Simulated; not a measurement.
## MgF2 (Sellaite, P4_2/mnm): pressure against volume, fitted and tested on a withheld row

System: MgF2 (Sellaite, P4_2/mnm), 4 F and 2 Mg in the cell. From the study “Phonons of MgF2 (Sellaite, P4_2/mnm) against volume”.

Method: DFT LDA, scalar-relativistic, plane waves, PAW; PAW set soft_1. Settings shared by all rows: cutoff 420 eV. The PAW files were made for PBE; the program adapts parts of them to the functional of the run, but their partial waves stay those of PBE, an approximation that was not tested in this session. Only the zone centre was solved, so an instability at another wavevector cannot show here.

Each row is one cell with its response, relaxed at fixed volume as far as symmetry leaves anything free; energies are extrapolated to zero smearing, and E0 is that at rest; the axis is the Cartesian z axis of the cell; imaginary frequencies occur in the series; shape and atoms are relaxed in each cell where symmetry leaves them free.

Computed values, one withheld:

| volume (Å³/atom) | pressure (GPa) |
| --- | --- |
| 9.3873 | ? |
| 9.5959 | 11.18 |
| 9.8045 | 7.91 |
| 10.013 | 4.98 |
| 10.222 | 2.35 |
| 10.326 | 1.14 |
| 10.43 | -0.01 |
| 10.639 | -2.12 |
| 10.848 | -4.00 |
| 11.056 | -5.69 |

Q: Fit the rows given and predict the pressure at volume = 9.3873 Å³/atom.

**Law.** The bulk modulus is B = −dP/d ln V, and it changes with volume, so the pressure is fitted as a parabola in u = ln(V/10.326). In symbols, P = c0 + c1 u + c2 u², with pressure in GPa.

**Fit.** Least squares on 9 rows gives c0 = 1.137, c1 = -117.477 and c2 = 261.715.

```
volume (Å³/atom)          u  computed     fit  computed − fit
          9.5959  -0.073329     11.18  11.159           0.021
          9.8045  -0.051824      7.91   7.928          -0.018
          10.013  -0.030781      4.98   5.001          -0.021
          10.222  -0.010123      2.35   2.353          -0.003
          10.326          0      1.14   1.137           0.003
           10.43   0.010021     -0.01  -0.014           0.004
          10.639   0.029862     -2.12  -2.138           0.018
          10.848   0.049316     -4.00  -4.020           0.020
          11.056   0.068308     -5.69  -5.666          -0.024
```

At V = 10.326, where u = 0, the slope gives B = −dP/d ln V = 117 GPa. The fit crosses zero pressure at u = 0.0099, V = 10.43 Å³/atom.

**Prediction.** At volume = 9.3873 Å³/atom, u = -0.095307, so the law predicts 14.711 GPa. The computed value is 14.84 GPa, 0.129 above the prediction (0.9 % of it). The row lies beyond the fitted rows, so this is an extrapolation. The miss is 7.7 times the rms residual of the fit, 0.017.

Measured cost of this study's runs, whether or not they are used above (LDA, MgF2, 6 atoms, cutoff 420 eV), all on 4 threads of Intel Xeon 6975P-C (Granite Rapids), shared host:

| run | k-mesh | runs | wall time |
| --- | --- | --- | --- |
| cell relaxation | 6×6×8 | 1 | 5.1 s |
| cell relaxation | 8×8×8 | 10 | 2.8 to 6.2 s each |
| DFPT phonons and Raman tensors | 8×8×8 | 1 | 2 min |
| DFPT phonons | 8×8×8 | 9 | 40 to 46 s each |

[Logs are printed without paths, hosts, clocks, repeated set-up lines and the standing remarks that a program may print on its own settings, such as how far it seeks lower states.]

[Hosts, paths, dates, database ids (printed as entryN), source tags and the programs' standing remarks are cut or masked in the printed files.]
